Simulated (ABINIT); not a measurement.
## Quasiparticle gap of KI (Cmcm) in ABINIT

Wanted: ground state, empty states, screening and self-energy for KI (Cmcm).

Calculated with ABINIT 10.8.3; LDA and many-body steps on it, plane waves.

## (1) The structure

Symmetry: Cmcm, No. 63, orthorhombic system. The conventional cell has a = 5.025 Å, b = 8.510 Å, c = 8.677 Å, α = 90.00°, β = 90.00°, γ = 90.00°. K has 6 I at 3.59 to 3.62 Å nearest. Nearest to I lie 6 K at 3.59 to 3.62 Å. Farther neighbours and most contacts between anions are not listed.

The cell and positions are those that the Materials Project relaxed with its own functionals (PBE, PBE+U or r2SCAN), kept fixed. This is not the form that KI usually takes at ambient conditions. Spin-orbit coupling is left out unless a step names it.

## (2) Ground state

This step: ABINIT 10.8.3; DFT, LDA, plane waves, norm-conserving pseudopotentials.

The ground-state density comes first.

Contents of run.abi:

```
acell 3*1.0 Angstrom
rprim 
  2.512660000000 -4.255227000000 0.000000000000
  2.512660000000 4.255227000000 0.000000000000
  0.000000000000 0.000000000000 8.676589000000
ntypat 2
znucl 19 53
natom 4
typat 1 1 2 2
xred 
  0.500000000000 0.500000000000 0.500000000000
  0.500000000000 0.500000000000 0.000000000000
  0.840230000000 0.159770000000 0.250000000000
  0.159770000000 0.840230000000 0.750000000000
pp_dirpath "pseudos"
pseudos "K.upf, I.upf"
ecut 32
ngkpt 6 6 4
nshiftk 1
shiftk 0 0 0
kptopt 1
chksymbreak 0
nband 22
occopt 1
tolvrs 1e-10
nstep 60
prtwf 0
optforces 0
optstress 0
indata_prefix "in"
outdata_prefix "out"
tmpdata_prefix "tmp"
```

Launch:

```bash
OMP_NUM_THREADS=1 mpirun -n 4 abinit run.abi > log
```

Numbers of over 12 decimals in the logs are rounded to 6 here.

Output:

```text
.Version 10.8.3 of ABINIT. v10.8.2 released Aug 2026.

 Symmetries : space group Cm c m (# 63); Bravais oC (1-face-center ortho.)
================================================================================
 Values of the parameters that define the memory need of the present run
     intxc =       0    ionmov =       0      iscf =       7    lmnmax =       6
     lnmax =       6     mgfft =      90  mpssoang =       3    mqgrid =    4176
     natom =       4  nloc_mem =       1    nspden =       1   nspinor =       1
    nsppol =       1      nsym =       8    n1xccc =    2501    ntypat =       2
    occopt =       1   xclevel =       1
-    mband =          22        mffmem =           1         mkmem =          10
       mpw =       10862          nfft =      207360          nkpt =          39
================================================================================
  Rough estimation (10% accuracy) of disk space for files :
================================================================================

--------------------------------------------------------------------------------
------------- Echo of variables that govern the present computation ------------
--------------------------------------------------------------------------------
 -outvars: echo values of preprocessed input variables --------
            acell      1.8897261259E+00  1.8897261259E+00  1.8897261259E+00 Bohr

      chksymbreak           0
             ecut      3.20000000E+01 Hartree
-          fftalg         312

              ixc       -1012
              kpt      0.00000000E+00  0.00000000E+00  0.00000000E+00
                       1.66666667E-01  0.00000000E+00  0.00000000E+00
                       3.33333333E-01  0.00000000E+00  0.00000000E+00
                       5.00000000E-01  0.00000000E+00  0.00000000E+00
                       1.66666667E-01  1.66666667E-01  0.00000000E+00
                       3.33333333E-01  1.66666667E-01  0.00000000E+00
                       5.00000000E-01  1.66666667E-01  0.00000000E+00
                      -3.33333333E-01  1.66666667E-01  0.00000000E+00
                      -1.66666667E-01  1.66666667E-01  0.00000000E+00
   [... 28 further rows ...]
                      -3.33333333E-01  3.33333333E-01  5.00000000E-01
                       5.00000000E-01  5.00000000E-01  5.00000000E-01
         kptrlatt        6    0    0      0    6    0      0    0    4
          kptrlen      5.60307785E+01
P           mkmem          10
            natom           4
            nband          22
            ngfft          48      48      90
             nkpt          39
            nstep          60
             nsym           8
           ntypat           2
              occ      2.000000  2.000000  2.000000  2.000000  2.000000  2.000000
                       2.000000  2.000000  2.000000  2.000000  2.000000  2.000000
                       2.000000  2.000000  2.000000  2.000000  0.000000  0.000000
                       0.000000  0.000000  0.000000  0.000000
        optforces           0
        optstress           0
            prtwf           0
            rprim      2.5126600000E+00 -4.2552270000E+00  0.0000000000E+00
[...]
spgroup          63

           tolvrs      1.00000000E-10

             xred      5.0000000000E-01  5.0000000000E-01  5.0000000000E-01
[...]
znucl       19.00000   53.00000

================================================================================

 chkinp: Checking input parameters for consistency.

================================================================================
== DATASET  1 ==================================================================
-   mpi_nproc: 4, omp_nthreads: 1 (-1 if OMP is not activated)

--- !DatasetInfo
iteration_state: {dtset: 1, }
dimensions: {natom: 4, nkpt: 39, mband: 22, nsppol: 1, nspinor: 1, nspden: 1, mpw: 10862, }
cutoff_energies: {ecut:  32.0, pawecutdg:  -1.0, }
electrons: {nelect:   3.20000000E+01, charge:   0.00000000E+00, occopt:   1.00000000E+00, tsmear:   1.00000000E-02, }

 Real(R)+Recip(G) space primitive vectors, cartesian coordinates (Bohr,Bohr^-1):
 R(1)=  4.7482392 -8.0412136  0.0000000  G(1)=  0.1053022 -0.0621797  0.0000000
 R(2)=  4.7482392  8.0412136  0.0000000  G(2)=  0.1053022  0.0621797  0.0000000
 R(3)=  0.0000000  0.0000000 16.3963769  G(3)=  0.0000000  0.0000000  0.0609891
 Unit cell volume ucvol=  1.2520800E+03 bohr^3
 Angles (23,13,12)=  9.00000000E+01  9.00000000E+01  1.18877328E+02 degrees

 getcut: wavevector=  0.0000  0.0000  0.0000  ngfft=  48  48  90
         ecut(hartree)=     32.000   => boxcut(ratio)=   2.01887

--- Pseudopotential description ------------------------------------------------
- K Generated using ONCVPSP code by D. R. Hamann
- 19.00000   9.00000  180309                  znucl, zion, pspdat
12 -1012 2 -1 2170                            pspcod,pspxc,lmax,lloc,mmax
     nproj     2     2     2
  pspatm : epsatm=    8.21740868
         --- l  ekb(1:nproj) -->
[...]
pspatm: atomic psp has been read  and splines computed

- I Generated using ONCVPSP code by D. R. Hamann
- 53.00000   7.00000  180309                  znucl, zion, pspdat
12 -1012 2 -1 1182                            pspcod,pspxc,lmax,lloc,mmax
     nproj     2     2     2
  pspatm : epsatm=   17.18700033
         --- l  ekb(1:nproj) -->
[...]
pspatm: atomic psp has been read  and splines computed

   1.62588218E+03                                ecore*ucvol(ha*bohr**3)
--------------------------------------------------------------------------------

_setup2: Arith. and geom. avg. npw (full set) are   10826.757   10826.745

================================================================================

--- !BeginCycle
iteration_state: {dtset: 1, }
solver: {iscf: 7, nstep: 60, nline: 4, wfoptalg: 0, }
tolerances: {tolvrs: 1.00E-10, }

     iter   Etot(hartree)      deltaE(h)  residm     vres2
 ETOT  1  -86.038185833928    -8.604E+01 5.062E-02 8.967E+01
 ETOT  2  -86.081097789943    -4.291E-02 2.921E-03 2.777E+00
 ETOT  3  -86.081316939375    -2.191E-04 2.367E-03 3.158E-01
 ETOT  4  -86.081327376967    -1.044E-05 1.357E-03 5.350E-02
 ETOT  5  -86.081329678393    -2.301E-06 8.152E-04 3.299E-03
 ETOT  6  -86.081329827994    -1.496E-07 4.132E-04 1.625E-04
 ETOT  7  -86.081329835972    -7.978E-09 2.830E-04 2.481E-06
 ETOT  8  -86.081329836370    -3.975E-10 2.464E-04 8.162E-08
 ETOT  9  -86.081329836376    -6.239E-12 1.484E-04 8.026E-09
 ETOT 10  -86.081329836379    -3.666E-12 1.222E-04 4.414E-10
 ETOT 11  -86.081329836377     2.615E-12 9.298E-05 6.737E-11

 At SCF step   11       vres2   =  6.74E-11 < tolvrs=  1.00E-10 =>converged.

--- !ResultsGS
iteration_state: {dtset: 1, }
comment   : Summary of ground state results
lattice_vectors:
- [  4.7482392,  -8.0412136,   0.0000000, ]
- [  4.7482392,   8.0412136,   0.0000000, ]
- [  0.0000000,   0.0000000,  16.3963769, ]
lattice_lengths: [   9.33846,    9.33846,   16.39638, ]
lattice_angles: [ 90.000,  90.000, 118.877, ] # degrees, (23, 13, 12)
lattice_volume:   1.2520800E+03
convergence: {deltae:  2.615E-12, res2:  6.737E-11, residm:  9.298E-05, diffor:  0.000E+00, }
etotal    :  -8.60813298E+01
entropy   :   0.00000000E+00
fermie    :  -8.63614128E-03
cartesian_stress_tensor: null
pressure_GPa: null
xred      :
- [  5.0000E-01,   5.0000E-01,   5.0000E-01,  K]
- [  5.0000E-01,   5.0000E-01,   0.0000E+00,  K]
- [  8.4023E-01,   1.5977E-01,   2.5000E-01,  I]
- [  1.5977E-01,   8.4023E-01,   7.5000E-01,  I]
cartesian_forces: null
force_length_stats: {min: null, max: null, mean: null, }

 Integrated electronic density in atomic spheres:
 ------------------------------------------------
 Atom  Sphere_radius  Integrated_density
[...]
4        2.00000          2.89484478
================================================================================

 ----iterations are completed or convergence reached----

 Mean square residual over all n,k,spin=   64.250E-08; max=  92.977E-06
 reduced coordinates (array xred) for    4 atoms
       0.500000000000      0.500000000000      0.500000000000
       0.500000000000      0.500000000000      0.000000000000
       0.840230000000      0.159770000000      0.250000000000
       0.159770000000      0.840230000000      0.750000000000
 rms dE/dt=  0.0000E+00; max dE/dt=  0.0000E+00; dE/dt below (all hartree)
    1       0.000000000000      0.000000000000      0.000000000000
    2       0.000000000000      0.000000000000      0.000000000000
    3       0.000000000000      0.000000000000      0.000000000000
    4       0.000000000000      0.000000000000      0.000000000000

 cartesian coordinates (angstrom) at end:
    1      2.512660    -0.000000     4.338294
    2      2.512660    -0.000000     0.000000
    3      2.512660    -2.895512     2.169147
    4      2.512660     2.895512     6.507442
 length scales=  1.889726125908  1.889726125908  1.889726125908 bohr
              =  1.000000000000  1.000000000000  1.000000000000 angstroms
 prteigrs : about to open file out_EIG
 Fermi (or HOMO) energy (hartree) =  -0.00864   Average Vxc (hartree)=  -0.27469
 Eigenvalues (hartree) for nkpt=  39  k points:
 kpt#   1, nband= 22, wtk=  0.00694, kpt=  0.0000  0.0000  0.0000 (reduced coord)
  -1.05345   -1.05329   -0.45947   -0.45359   -0.45352   -0.45318   -0.45307   -0.45273
  -0.39980   -0.39164   -0.05973   -0.02049   -0.01822   -0.01622   -0.01102   -0.00864
   0.11582    0.18162    0.19234    0.22678    0.23267    0.23756
 prteigrs : prtvol=0 or 1, do not print more k-points.

--- !EnergyTerms
iteration_state     : {dtset: 1, }
comment             : Components of total free energy in Hartree
kinetic             :  2.67975502328917E+01
hartree             :  1.97521095525120E+01
xc                  : -2.03822565092006E+01
Ewald energy        : -5.37655179196860E+01
psp_core            :  1.29854494970790E+00
local_psp           : -7.24035455671344E+01
non_local_psp       :  1.26217854245325E+01
total_energy        : -8.60813298363769E+01
total_energy_eV     : -2.34239231474534E+03
band_energy         : -1.16297274636242E+01

== END DATASET(S) ==============================================================
================================================================================

 -outvars: echo values of variables after computation  --------
           etotal     -8.6081329836E+01
            nband          22
             nkpt          39
          spgroup          63
 [... the other variables as echoed above ...]

 Calculation completed.
```

Wall time 72 s (4 MPI ranks of Arm Neoverse V2, shared host); peak memory 0.56 GiB.

Numbers from this step:

| Quantity | Value |
| --- | --- |
| total energy | -2342.3923 eV |
| gap | 3.387 eV |
| k of the valence top | 0, 0, 0 |
| k of the conduction bottom | 0, 0, 0 |
| least direct gap | 3.387 eV |

The gap is direct, at Γ.

## (3) Empty states on the mesh, 3×3×1 mesh, 117 bands

The sums over transitions need many empty states on a uniform mesh; this step solves for them.

run.abi: that of step 2 with these lines changed.

```diff
@@ -17,3 +17,3 @@
 ecut 32
-ngkpt 6 6 4
+ngkpt 3 3 1
 nshiftk 1
@@ -22,9 +22,10 @@
 chksymbreak 0
-nband 22
-occopt 1
-tolvrs 1e-10
+iscf -2
+irdden 1
+istwfk *1
+nband 117
+nbdbuf 10
+tolwfr 1e-09
 nstep 60
-prtwf 0
-optforces 0
-optstress 0
+prtvol 0
 indata_prefix "in"
```

Output:

```text
.Version 10.8.3 of ABINIT. v10.8.2 released Aug 2026.

 Symmetries : space group Cm c m (# 63); Bravais oC (1-face-center ortho.)
[... echo of the input left out ...]
== DATASET  1 ==================================================================
-   mpi_nproc: 4, omp_nthreads: 1 (-1 if OMP is not activated)

--- !DatasetInfo
iteration_state: {dtset: 1, }
dimensions: {natom: 4, nkpt: 4, mband: 117, nsppol: 1, nspinor: 1, nspden: 1, mpw: 10852, }
cutoff_energies: {ecut:  32.0, pawecutdg:  -1.0, }
electrons: {nelect:   3.20000000E+01, charge:   0.00000000E+00, occopt:   1.00000000E+00, tsmear:   1.00000000E-02, }

 Real(R)+Recip(G) space primitive vectors, cartesian coordinates (Bohr,Bohr^-1):
 R(1)=  4.7482392 -8.0412136  0.0000000  G(1)=  0.1053022 -0.0621797  0.0000000
 R(2)=  4.7482392  8.0412136  0.0000000  G(2)=  0.1053022  0.0621797  0.0000000
 R(3)=  0.0000000  0.0000000 16.3963769  G(3)=  0.0000000  0.0000000  0.0609891
 Unit cell volume ucvol=  1.2520800E+03 bohr^3
 Angles (23,13,12)=  9.00000000E+01  9.00000000E+01  1.18877328E+02 degrees

 getcut: wavevector=  0.0000  0.0000  0.0000  ngfft=  48  48  90
         ecut(hartree)=     32.000   => boxcut(ratio)=   2.01887

--- Pseudopotential description ------------------------------------------------
- K Generated using ONCVPSP code by D. R. Hamann
- 19.00000   9.00000  180309                  znucl, zion, pspdat
12 -1012 2 -1 2170                            pspcod,pspxc,lmax,lloc,mmax
     nproj     2     2     2
  pspatm : epsatm=    8.21740868
         --- l  ekb(1:nproj) -->
             0   10.940065    0.829722
             1    4.437415    0.568178
             2   -3.386874   -1.066382
 pspatm: atomic psp has been read  and splines computed

- I Generated using ONCVPSP code by D. R. Hamann
- 53.00000   7.00000  180309                  znucl, zion, pspdat
12 -1012 2 -1 1182                            pspcod,pspxc,lmax,lloc,mmax
     nproj     2     2     2
  pspatm : epsatm=   17.18700033
         --- l  ekb(1:nproj) -->
[...]
pspatm: atomic psp has been read  and splines computed

--------------------------------------------------------------------------------

================================================================================
 prteigrs : about to open file out_EIG
 Non-SCF case, kpt    1 (  0.00000  0.00000  0.00000), residuals and eigenvalues=
  3.53E-10  2.84E-10  1.99E-10  6.46E-10  4.89E-10  6.33E-10  1.51E-10  3.00E-10
  6.36E-10  7.45E-10  3.13E-10  6.08E-10  2.17E-10  7.08E-10  9.24E-10  9.02E-11
  9.18E-10  6.03E-10  6.23E-10  8.14E-10  2.66E-10  3.19E-10  3.28E-10  2.34E-10
[...]
3.16E-08  1.81E-05  1.17E-04  1.11E-04  7.60E-04
 -1.0535E+00 -1.0533E+00 -4.5947E-01 -4.5359E-01 -4.5352E-01 -4.5318E-01
 -4.5307E-01 -4.5273E-01 -3.9980E-01 -3.9164E-01 -5.9727E-02 -2.0488E-02
 -1.8221E-02 -1.6224E-02 -1.1024E-02 -8.6362E-03  1.1582E-01  1.8162E-01
[...]
1.1345E+00  1.1427E+00  1.1472E+00  1.1614E+00  1.1815E+00  1.1981E+00
  1.2040E+00  1.2104E+00  1.2156E+00  1.2184E+00  1.2259E+00  1.2761E+00
[...]
prteigrs : prtvol=0 or 1, do not print more k-points.

--- !ResultsGS
iteration_state: {dtset: 1, }
comment   : Summary of ground state results
lattice_vectors:
- [  4.7482392,  -8.0412136,   0.0000000, ]
- [  4.7482392,   8.0412136,   0.0000000, ]
- [  0.0000000,   0.0000000,  16.3963769, ]
lattice_lengths: [   9.33846,    9.33846,   16.39638, ]
lattice_angles: [ 90.000,  90.000, 118.877, ] # degrees, (23, 13, 12)
lattice_volume:   1.2520800E+03
convergence: {deltae:  0.000E+00, res2:  0.000E+00, residm:  9.980E-10, diffor:  0.000E+00, }
etotal    :  -8.60813298E+01
entropy   :   0.00000000E+00
fermie    :  -8.63614128E-03
cartesian_stress_tensor: null
pressure_GPa: null
xred      :
- [  5.0000E-01,   5.0000E-01,   5.0000E-01,  K]
- [  5.0000E-01,   5.0000E-01,   0.0000E+00,  K]
- [  8.4023E-01,   1.5977E-01,   2.5000E-01,  I]
- [  1.5977E-01,   8.4023E-01,   7.5000E-01,  I]
cartesian_forces: null
force_length_stats: {min: null, max: null, mean: null, }

 Integrated electronic density in atomic spheres:
 ------------------------------------------------
 Atom  Sphere_radius  Integrated_density
[...]
================================================================================

 ----iterations are completed or convergence reached----

 Mean square residual over all n,k,spin=   52.831E-11; max=  99.804E-11
 reduced coordinates (array xred) for    4 atoms
[...]
0.840230000000      0.159770000000      0.250000000000
       0.159770000000      0.840230000000      0.750000000000

 cartesian coordinates (angstrom) at end:
    1      2.512660    -0.000000     4.338294
    2      2.512660    -0.000000     0.000000
    3      2.512660    -2.895512     2.169147
    4      2.512660     2.895512     6.507442
 length scales=  1.889726125908  1.889726125908  1.889726125908 bohr
              =  1.000000000000  1.000000000000  1.000000000000 angstroms
 prteigrs : about to open file out_EIG
 Eigenvalues (hartree) for nkpt=   4  k points:
 kpt#   1, nband=117, wtk=  0.11111, kpt=  0.0000  0.0000  0.0000 (reduced coord)
[...]
1.11282    1.11436    1.11461    1.12022    1.12884    1.13057    1.13447    1.14268
   1.14720    1.16138    1.18150    1.19806    1.20403    1.21037    1.21563    1.21837
   1.22591    1.27608    1.27638    1.28344    1.29293
 prteigrs : prtvol=0 or 1, do not print more k-points.

== END DATASET(S) ==============================================================
================================================================================

 -outvars: echo values of variables after computation  --------
            nband         117
             nkpt           4
          spgroup          63
 [... the other variables as echoed above ...]

 Calculation completed.
```

The job ended after 37 s (4 MPI ranks; peak memory 0.46 GiB; 2.5 min of CPU time).

Numbers from this step:

- gap: 3.387 eV
- k of the valence top: 0, 0, 0
- k of the conduction bottom: 0, 0, 0
- least direct gap: 3.387 eV
- k points computed: 4
- lowest point of the top converged band, above the valence top: 32.39 eV

On this mesh the gap is 3.387 eV.

[end of part 1 of 2]

[Paths, hosts, dates, memory and timing lines, banners, echoed tables and standing remarks are left out of the program output.]

[Logs are printed without paths, hosts, clocks, repeated set-up lines and the standing remarks that a program may print on its own settings, such as how far it seeks lower states.]

[Runs of the session that timed out or met a known fault of the program may be left out.]

[Hosts, paths, dates, database ids (printed as entryN), source tags and the programs' standing remarks are cut or masked in the printed files.]

[G0W0 gaps are taken among the corrected bands and points alone; a level outside them can change the order at an edge.]

[Where the unnamed code stands beside ABINIT at settings called matched, ABINIT's density can come from a denser mesh and the files from another edition; pairs whose starting gaps differed by over 0.03 eV were left out, so agreement reads better than it is.]
